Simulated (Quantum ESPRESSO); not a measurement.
# Near-edge structure at the Al K edge of GdAl (Pm-3m), part 2 of 4

What does one-electron theory with a core hole give for the Al K edge of GdAl (Pm-3m)?

Quantum ESPRESSO 7.5; X-ray absorption near-edge structure, plane-wave PAW LDA, one-electron final states by a Lanczos continued fraction.

So far. Step 2 (The field without a hole): On this mesh the highest filled and lowest empty levels lie 0.33 eV apart, but the smearing tails reach them, so the set-up went on as for a metal, with the excited electron kept in a neutral cell. Step 3 (Spectrum without a core hole, Al atom 2): Main maxima below 24 eV (height): 1.2 eV (1.11), 7.6 eV (1.39), 9.6 eV (1.74), 11.6 eV (1.34), 19.5 eV (1.37), 21.5 eV (1.48) and 23.4 eV (1.30). A K edge sees empty p states on the absorber.

### Step 6. The atom with a core hole

Level of this step: all-electron atom with a core hole and its PAW potential, LDA, scalar-relativistic (Quantum ESPRESSO).

The frozen core must hold the hole, so the absorber gets a data set of its own.

The input, Al.lda-nl-kjpaw-1sch.ld1.in:

```
&input
   title='Al', zed=13., rel=1, iswitch=3, dft='PZ',
   config='1s1 2s2 2p6 3s2 3p2 3d-1'
/
&inputp
   file_pseudopw='Al.lda-nl-kjpaw-1sch.UPF', author='',
   lpaw=.true.,
   pseudotype=3,
   lloc=2,
   which_augfun='PSQ',
   rmatch_augfun_nc=.true.,
   nlcc=.true.,
   new_core_ps=.true.,
   rcore=1.8,
   tm=.true.,
   zval=4,
   lgipaw_reconstruction=.true., use_paw_as_gipaw=.true.
/
5
3S  1  0  2.00  0.00  1.50  1.90  0.0
3S  1  0  0.00  6.00  1.50  1.90  0.0
3P  2  1  2.00  0.00  1.50  1.90  0.0
3P  2  1  0.00  3.50  1.50  1.90  0.0
3D  3  2  0.00  1.00  1.90  1.90  0.0
```

Run with:

```bash
ld1.x < Al.lda-nl-kjpaw-1sch.ld1.in > Al.lda-nl-kjpaw-1sch.ld1.out
```

What it wrote:

```text
     [... banner and references ...]
PAW data will be used for GIPAW calculation
     --------------------------- All-electron run ----------------------------

     Al
     scalar relativistic calculation

     atomic number is 13.00
     dft =PZ   lsd =0 sic =0 latt =0  beta=0.20 tr2=1.0E-14
     Exchange-correlation= PZ
                           (   1   1   0   0   0   0   0)
     mesh =1135 r(mesh) = 100.48924 a.u. xmin = -7.00 dx = 0.01250
     1 Ry =  13.60569312 eV, c = 137.03599908

     n l     nl                  e(Ry)          e(Ha)          e(eV)
     1 0     1S 1( 1.00)      -120.0221       -60.0110     -1632.9833
     2 0     2S 1( 2.00)        -9.6753        -4.8377      -131.6398
     2 1     2P 1( 6.00)        -7.0820        -3.5410       -96.3550
[...]
final scf error:  7.7E-15 reached in  27 iterations

     Etot =    -368.483799 Ry,    -184.241899 Ha,   -5013.477488 eV

     Ekin =     368.369951 Ry,     184.184976 Ha,    5011.928511 eV
     Encl =    -901.648541 Ry,    -450.824271 Ha,  -12267.553359 eV
     Eh   =     193.683317 Ry,      96.841659 Ha,    2635.195779 eV
     Exc  =     -28.888526 Ry,     -14.444263 Ha,    -393.048418 eV

     normalization and overlap integrals

     s(1S/1S) =  1.000000  <r> =   0.1179  <r2> =    0.0187  r(max) =   0.0779
     s(1S/2S) = -0.000713
     s(1S/3S) = -0.000202
     s(2S/2S) =  1.000000  <r> =   0.5898  <r2> =    0.4157  r(max) =   0.4712
     s(2S/3S) = -0.000104
     s(2P/2P) =  1.000000  <r> =   0.5405  <r2> =    0.3685  r(max) =   0.3906
     s(2P/3P) = -0.000071
     s(3S/3S) =  1.000000  <r> =   2.2119  <r2> =    5.7116  r(max) =   1.8177
     s(3P/3P) =  1.000000  <r> =   2.7694  <r2> =    9.2335  r(max) =   2.1384

[...]
final scf error:  7.7E-15 reached in  27 iterations

     Etot =    -368.483799 Ry,    -184.241899 Ha,   -5013.477488 eV

     Ekin =     368.369951 Ry,     184.184976 Ha,    5011.928511 eV
     Encl =    -901.648541 Ry,    -450.824271 Ha,  -12267.553359 eV
     Eh   =     193.683317 Ry,      96.841659 Ha,    2635.195779 eV
     Exc  =     -28.888526 Ry,     -14.444263 Ha,    -393.048418 eV

     normalization and overlap integrals

     s(1S/1S) =  1.000000  <r> =   0.1179  <r2> =    0.0187  r(max) =   0.0779
     s(1S/2S) = -0.000713
     s(1S/3S) = -0.000202
     s(2S/2S) =  1.000000  <r> =   0.5898  <r2> =    0.4157  r(max) =   0.4712
     s(2S/3S) = -0.000104
     s(2P/2P) =  1.000000  <r> =   0.5405  <r2> =    0.3685  r(max) =   0.3906
     s(2P/3P) = -0.000071
     s(3S/3S) =  1.000000  <r> =   2.2119  <r2> =    5.7116  r(max) =   1.8177
     s(3P/3P) =  1.000000  <r> =   2.7694  <r2> =    9.2335  r(max) =   2.1384

     ------------------------ End of All-electron run ------------------------

     ---------------------- Testing the pseudopotential ----------------------

     Al
     scalar relativistic calculation

     atomic number is 13.00   valence charge is  4.00
     dft = SLA  PZ   NOGX NOGC   lsd =0 sic =0 latt =0  beta=0.20 tr2=1.0E-14
     mesh =1135 r(mesh) = 100.48924 xmin = -7.00 dx = 0.01250

     n l     nl             e AE (Ry)        e PS (Ry)    De AE-PS (Ry)
     1 0     3S   1( 2.00)       -0.76511       -0.76512        0.00000
     2 1     3P   1( 2.00)       -0.31467       -0.31467        0.00000

     eps = 9.0E-16  iter =  3

     Etot =    -368.483799 Ry,    -184.241899 Ha,   -5013.477488 eV
     Etotps =   -33.854001 Ry,     -16.927001 Ha,    -460.607151 eV

     Ekin =      10.385274 Ry,       5.192637 Ha,     141.298852 eV
     Encl =     -21.201173 Ry,     -10.600586 Ha,    -288.456650 eV
     Ehrt =       5.850422 Ry,       2.925211 Ha,      79.599050 eV
     Ecxc =     -28.888525 Ry,     -14.444262 Ha,    -393.048403 eV
     (Ecc =      -0.391653 Ry,      -0.195827 Ha,      -5.328711 eV)

     ---------------------- End of pseudopotential test ----------------------
```

It took 0.74 s on 1 MPI rank of AMD EPYC 9R45, shared host; peak memory 0.13 GiB.

Removing the core electron and adding it to the valence shell costs the free atom 1565.2 eV.

### Step 7. Supercell with XCH, Al atom 2

The holes are 6.3 Å apart. The excited electron is kept in the cell, where it fills the lowest empty states and screens the hole.

The input, scf.in:

```
&control
   calculation='scf', prefix='x', pseudo_dir='../pp', outdir='tmp', tprnfor=.true.
/
&system
   ibrav=0, nat=8, ntyp=3, nbnd=35
   ecutwfc=40, ecutrho=250
   occupations='smearing', smearing='mv', degauss=0.015
/
&electrons
   conv_thr=8.0e-08, electron_maxstep=120
   mixing_beta=0.5
/
ATOMIC_SPECIES
Gd 1.0 Gd.lda-spdn-kjpaw.UPF
Al0 1.0 Al.lda-nl-kjpaw-1sch.UPF
Al 1.0 Al.lda-nl-kjpaw.UPF
CELL_PARAMETERS angstrom
  3.62796413 3.62796413 3.62796413
  -3.62796413 3.62796413 -3.62796413
  -3.62796413 -3.62796413 3.62796413
ATOMIC_POSITIONS crystal
Gd   0.00000000 0.00000000 0.00000000
Gd   0.00000000 0.50000000 0.50000000
Gd   0.50000000 0.00000000 0.50000000
Gd   0.50000000 0.50000000 0.00000000
Al0  0.50000000 0.00000000 0.00000000
Al   0.50000000 0.50000000 0.50000000
Al   0.00000000 0.00000000 0.50000000
Al   0.00000000 0.50000000 0.00000000
K_POINTS automatic
5 5 5 0 0 0
```

Run with:

```bash
OMP_NUM_THREADS=1 mpirun --oversubscribe --bind-to none -np 4 pw.x -nk 4 -in scf.in > scf.out
```

What it wrote:

```text
     [... banner and references ...]
[banner, memory and clock lines left out]
using ibrav=0 with symmetry is DISCOURAGED, use correct ibrav instead

     G-vector sticks info

     bravais-lattice index     =            0
     lattice parameter (alat)  =      11.8747  a.u.
     unit-cell volume          =    1288.9781 (a.u.)^3
     number of atoms/cell      =            8
     number of atomic types    =            3
     number of electrons       =        57.00
     number of Kohn-Sham states=           35
     kinetic-energy cutoff     =      40.0000  Ry
     charge density cutoff     =     250.0000  Ry
     scf convergence threshold =      8.0E-08
     mixing beta               =       0.5000
     number of iterations used =            8  plain     mixing
     Exchange-correlation= SLA  PZ   NOGX NOGC
                           (   1   1   0   0   0   0   0)

     celldm(1)=  11.874695  celldm(2)=   0.000000  celldm(3)=   0.000000
     celldm(4)=   0.000000  celldm(5)=   0.000000  celldm(6)=   0.000000

     crystal axes: (cart. coord. in units of alat)
               a(1) = (   0.577350   0.577350   0.577350 )
               a(2) = (  -0.577350   0.577350  -0.577350 )
               a(3) = (  -0.577350  -0.577350   0.577350 )

     reciprocal axes: (cart. coord. in units 2 pi/alat)
               b(1) = ( -0.000000  0.866025  0.866025 )
               b(2) = ( -0.866025  0.866025  0.000000 )
               b(3) = ( -0.866025 -0.000000  0.866025 )

     PseudoPot. #1 for Gd:     Pseudo is Projector augmented-wave + core cor, Zval = 11.0

     PseudoPot. #2 for Al:     Pseudo is Projector augmented-wave + core cor, Zval =  4.0

[...]
total energy              =   -2314.94838091 Ry
     estimated scf accuracy    <       0.00000021 Ry

     iteration #  8     ecut=    40.00 Ry     beta= 0.50
     Davidson diagonalization with overlap
     ethr =  3.76E-10,  avg # of iterations =  4.9

     End of self-consistent calculation

          k =-0.0000 0.0000 0.0000 (  5473 PWs)   bands (ev):

   -34.5016 -34.4586 -34.4586 -34.4586 -12.3544 -12.3544 -12.3544 -12.3493
   -12.3493 -12.3493 -11.9975 -11.9975 -11.9975 -11.9223 -11.9223 -11.9139
     1.5190   3.5814   4.6557   4.6557   8.0853   8.0853   8.0853   8.7512
     8.7512   8.7512   8.8018   8.8018   8.8655   8.8655   8.8655  11.6215
    11.6280  11.6315  11.6319

     [... bands of 9 further k-points ...]

     the Fermi energy is     9.8066 ev

!    total energy              =   -2314.94838096 Ry
     total all-electron energy =    -91930.762156 Ry
     estimated scf accuracy    <       0.00000004 Ry
     smearing contrib. (-TS)   =      -0.00208294 Ry
     internal energy E=F+TS    =   -2314.94629802 Ry

     The total energy is F=E-TS. E is the sum of the following terms:
     one-electron contribution =     -48.82367582 Ry
     hartree contribution      =      49.31732439 Ry
     xc contribution           =    -260.67032138 Ry
     ewald contribution        =    -251.40421938 Ry
     one-center paw contrib.   =   -1803.36540583 Ry

     convergence has been achieved in   8 iterations

     Forces acting on atoms (cartesian axes, Ry/au):

     atom    1 type  1   force =     0.00000000   -0.00000000   -0.00000000
     atom    2 type  1   force =    -0.00000000   -0.00000000    0.00000000
     atom    3 type  1   force =     0.00000000    0.00000000    0.00000000
[...]
atom    7 type  3   force =     0.00000000   -0.00000000   -0.00000000
     atom    8 type  3   force =    -0.00000000    0.00000000    0.00000000

     Total force =     0.000000     Total SCF correction =     0.000000

     XML data file, charge density, pseudopotentials, collected wavefunctions
```

The job ended after 7.8 s (4 MPI ranks; peak memory 0.19 GiB; 31 s of CPU time).

Energy with the hole: -1250781.738 eV, cores included.

### Step 8. Spectrum with XCH, Al atom 2

The Lanczos recursion gives the spectrum without computing empty bands; each polarisation needs a run of its own on the full k mesh. xe0 is set between filled and empty states, and states below it are cut, here at the Fermi level, which holds the excited electron. The file of filecore holds the core orbital, taken from the hole-free data set.

The input, xspectra.in:

```
&input_xspectra
   calculation='xanes_dipole', edge='K'
   prefix='x', outdir='tmp', xiabs=2, xe0=9.8066
   xonly_plot=.false., x_save_file='xanes.sav'
   xniter=3000, xcheck_conv=20, xerror=0.005
   xcoordcrys=.false., xepsilon(1)=1, xepsilon(2)=0, xepsilon(3)=0
/
&plot
   xnepoint=413, xemin=-10, xemax=45, terminator=.true., cut_occ_states=.true.
   xgamma=0.4
/
&pseudos
   filecore='../Al.wfc'
/
&cut_occ
   cut_desmooth=0.1, cut_stepl=0.05, cut_stepu=0.05, cut_ierror=1e-5
/
6 6 6 0 0 0
```

Run with:

```bash
OMP_NUM_THREADS=1 mpirun --oversubscribe --bind-to none -np 4 xspectra.x -nk 4 -in xspectra.in > xspectra.out
```

What it wrote:

```text
     [... banner and references ...]
Reading input_file

     calculation: xanes_dipole

     xepsilon  [cartesian coordinates]:   1.000000   0.000000   0.000000

     xonly_plot: FALSE
        => complete calculation: Lanczos + spectrum plot

     filecore (core-wavefunction file): ../Al.wfc

     main plot parameters:
        cut_occ_states: TRUE
        gamma_mode:  constant
        -> using xgamma [eV]:  0.40
        xemin [eV]: -10.00
        xemax [eV]:  45.00
        xnepoint:  413
        xe0 [eV]:   9.806600 (energy zero read in input file)

     WARNING: variable ef_r is obsolete

                      Reading SCF save directory: x.save

     tmp/x.save/

     Exchange-correlation= PZ
                           (   1   1   0   0   0   0   0)

     G-vector sticks info

                           Getting the Fermi energy

     From SCF save directory:
        ehomo [eV]:   10.1529 (highest occupied level)
        elumo [eV]:   10.2016 (lowest occupied level)
        ef    [eV]:   10.1529

     -> ef (in eV) will be written in x_save_file

                           Energy zero of the spectrum

     -> ef will NOT be used as energy zero of the spectrum
       (because xe0 read in input file)

     G-vector sticks info

     bravais-lattice index     =            0
     lattice parameter (alat)  =      11.8747  a.u.
     unit-cell volume          =    1288.9781 (a.u.)^3
     number of atoms/cell      =            8
     number of atomic types    =            3
     number of electrons       =        57.00
     number of Kohn-Sham states=           35
     kinetic-energy cutoff     =      40.0000  Ry
     charge density cutoff     =     250.0000  Ry
     Exchange-correlation= PZ
                           (   1   1   0   0   0   0   0)

     celldm(1)=  11.874695  celldm(2)=   0.000000  celldm(3)=   0.000000
     celldm(4)=   0.000000  celldm(5)=   0.000000  celldm(6)=   0.000000

     crystal axes: (cart. coord. in units of alat)
               a(1) = (   0.577350   0.577350   0.577350 )
               a(2) = (  -0.577350   0.577350  -0.577350 )
               a(3) = (  -0.577350  -0.577350   0.577350 )

     reciprocal axes: (cart. coord. in units 2 pi/alat)
               b(1) = ( -0.000000  0.866025  0.866025 )
               b(2) = ( -0.866025  0.866025  0.000000 )
               b(3) = ( -0.866025 -0.000000  0.866025 )

     PseudoPot. #1 for Gd:     Pseudo is Projector augmented-wave + core cor, Zval = 11.0

     PseudoPot. #2 for Al:     Pseudo is Projector augmented-wave + core cor, Zval =  4.0

     PseudoPot. #3 for Al:     Pseudo is Projector augmented-wave + core cor, Zval =  3.0

     atomic species   valence    mass     pseudopotential
     Gd               11.00     1.00000     Gd( 1.00)
     Al0               4.00     1.00000     Al( 1.00)
     Al                3.00     1.00000     Al( 1.00)

     48 Sym. Ops., with inversion, found

   Cartesian axes

     site n.     atom                  positions (alat units)
         1        Gd     tau(   1) = (   0.0000000   0.0000000   0.0000000  )
         2        Gd     tau(   2) = (  -0.5773503   0.0000000   0.0000000  )
         3        Gd     tau(   3) = (   0.0000000   0.0000000   0.5773503  )
         4        Gd     tau(   4) = (   0.0000000   0.5773503   0.0000000  )
         5        Al0    tau(   5) = (   0.2886751   0.2886751   0.2886751  )
         6        Al     tau(   6) = (  -0.2886751   0.2886751   0.2886751  )
         7        Al     tau(   7) = (  -0.2886751  -0.2886751   0.2886751  )
         8        Al     tau(   8) = (  -0.2886751   0.2886751  -0.2886751  )

     number of k points=   216  Marzari-Vanderbilt smearing, width (Ry)=  0.0150

     Number of k-points >= 100: set verbosity='high' to print them.

     Dense  grid:    86215 G-vectors     FFT dimensions: (  60,  60,  60)

     Smooth grid:    43971 G-vectors     FFT dimensions: (  48,  48,  48)

     The potential is recalculated from file :
     tmp/x.save/charge-density

     Starting wfcs are   68 atomic wfcs
     Checking if some PAW data can be deallocated...

               Reading core wavefunction file for the absorbing atom

     ../Al.wfc successfully read

                              Attributing the PAW radii
                     for the absorbing atom [units: Bohr radius]

        PAW proj 1: r_paw(l= 0)= 2.85  (1.5*r_cut)
        PAW proj 2: r_paw(l= 0)= 2.85  (1.5*r_cut)
        PAW proj 3: r_paw(l= 1)= 2.85  (1.5*r_cut)
        PAW proj 4: r_paw(l= 1)= 2.85  (1.5*r_cut)

        NB: The calculation will not necessary use all these r_paw values.
            - For a edge in the electric-dipole approximation,
              only the r_paw(l=1) values are used.
            - For a K edge in the electric-quadrupole approximation,
              only the r_paw(l=2) values are used.

            - For a L2 or L3 edge in the electric-quadrupole approximation,

              all projectors (s, p and d) are used.

                          Starting XANES calculation
                     in the electric dipole approximation

     Method of calculation based on the Lanczos recursion algorithm
        - STEP 1: Construction of a kpoint-dependent Lanczos basis,
          in which the Hamiltonian is tridiagonal (each 'iter'
          corresponds to the calculation of one more Lanczos vector)
        - STEP 2: Calculation of the cross-section as a continued fraction
          averaged over the k-points.

     ... Begin STEP 1 ...

        Radial transition matrix element(s) used in the calculation of the
        initial vector of the Lanczos basis (|tilde{phi}_abs> normalized)
        | For PAW proj. (l=1) #1: radial matrix element =   0.026636768
        | For PAW proj. (l=1) #2: radial matrix element =   0.041269511

NB: the    54 k-point are not all listed below because npool=  4
        |-------------------------------------------------------------
        ! k-point #     1:  (-0.0000,  0.0000,  0.0000),  0.0093,   1
        |-------------------------------------------------------------
 okvan= T
        |   Norm of the initial Lanczos vector: 0.27061165E-01
        |   Estimated error at iter     20:   1.00753362
        |   Estimated error at iter     40:   0.74196749
        |   Estimated error at iter     60:   0.49921625
        |   Estimated error at iter     80:   0.18994759
        |   Estimated error at iter    100:   0.01804363
        !   => CONVERGED at iter    120 with error=  0.00225688
        |-------------------------------------------------------------
        ! k-point #     2:  (-0.1443, -0.0000,  0.1443),  0.0093,   1
        |-------------------------------------------------------------
 okvan= T
        |   Norm of the initial Lanczos vector: 0.27061171E-01
[...]
!   => CONVERGED at iter    420 with error=  0.00319997
        |-------------------------------------------------------------
     [... 51 further k-points ...]
        ! k-point #    54:  (-1.0104,  0.4330,  0.8660),  0.0093,   1
        |-------------------------------------------------------------
 okvan= T
        |   Norm of the initial Lanczos vector: 0.27061159E-01
[...]
|   Estimated error at iter    400:   0.00721279
        |   Estimated error at iter    420:   0.00605946
        |   Estimated error at iter    440:   0.00641941
        !   => CONVERGED at iter    460 with error=  0.00498599

     Results of STEP 1 successfully written in x_save_file
     x_save_file name:
     ->  xanes.sav
     x_save_file version:  2

     ... End STEP 1 ...

     ... Begin STEP 2 ...

     The spectrum is calculated using the following parameters:
        xe0 [eV]:    9.8066
        the occupied states are elimintate from the spectrum
        xemin [eV]: -10.00
        xemax [eV]:  45.00
        xnepoint:  413
        constant broadening parameter [eV]:    0.400
        Core level energy [eV]:  -1559.
         (from electron binding energy of neutral atoms in X-ray data booklet)

     Cross-section successfully written in xanes.dat

     ... End STEP 2 ...

                                END JOB XSpectra
```

The job ended after 43 s (4 MPI ranks; peak memory 0.15 GiB; 2.8 min of CPU time).

The Al K spectrum, Al atom 2, excited-electron core hole (neutral cell) (energy from the energy zero of the input (xe0, at the border of filled and empty states); intensity scaled to a mean of 1 over the first 20 eV; the points at xe0, where the cut of filled states can leave a spike, are interpolated):

```
E (eV)  intensity
  -2.0       0.07
  -1.4       0.10
  -0.8       0.18
  -0.2       0.52
   0.4       1.17
   1.0       1.14
   1.6       0.77
   2.2       0.49
   2.8       0.50
   3.4       0.56
   4.0       0.88
   4.6       1.11
   5.2       1.47
   5.8       1.59
   6.4       1.74
   7.0       1.66
   7.6       1.65
   8.2       1.10
   8.8       1.02
   9.4       1.01
  10.0       0.97
  10.6       1.05
  11.2       0.92
  11.8       0.68
  12.4       0.70
  13.0       0.71
  13.6       0.76
  14.2       0.64
  14.8       0.56
  15.4       0.50
  16.0       0.68
  16.6       1.20
  17.2       1.27
  17.8       1.20
  18.4       1.18
  19.0       1.10
  19.6       1.12
  20.2       1.16
  20.8       1.06
  21.4       0.92
  22.0       1.00
  22.6       0.99
  23.2       0.98
  23.8       0.89
  24.4       0.90
  25.0       1.01
  25.6       1.02
  26.2       1.01
  26.8       0.85
  27.4       0.64
  28.0       0.65
  28.6       0.70
  29.2       0.61
  29.8       0.65
  30.4       0.71
  31.0       0.66
  31.6       0.75
```

Main maxima below 24 eV (height): 0.5 eV (1.23), 6.4 eV (1.74), 7.4 eV (1.74), 17.0 eV (1.35), 18.0 eV (1.22) and 19.9 eV (1.18). 

The total-energy difference is 1563.27 eV. One term is added: -13.88 eV, since the hole is spin-paired here and a spin-polarised one costs that much less in the free atom (computed apart). The photon energy is then 1549.39 eV. The tabulated edge of the element is 1559 eV. The functional leaves an error in such absolute values: in the free atom LDA prices this hole 7.2 eV below PBE (computed apart), and PBE is itself good to a few eV.

(Continued in part 3 of 4.)

[Banner, clock and machine lines of the logs are left out without a mark of their own.]

[Logs are printed without paths, hosts, clocks, repeated set-up lines and the standing remarks that a program may print on its own settings, such as how far it seeks lower states.]

[Hosts, paths, dates, database ids (printed as entryN), source tags and the programs' standing remarks are cut or masked in the printed files.]

[Lists of maxima count a maximum above −3 eV only where it reaches 4 % of the highest in the window and stands out from its surroundings by 2 % of it (1.5 % where it reaches 55 %); shoulders and weaker maxima are passed over, and of the rest the first, up to two pre-edge ones and the few strongest are named.]
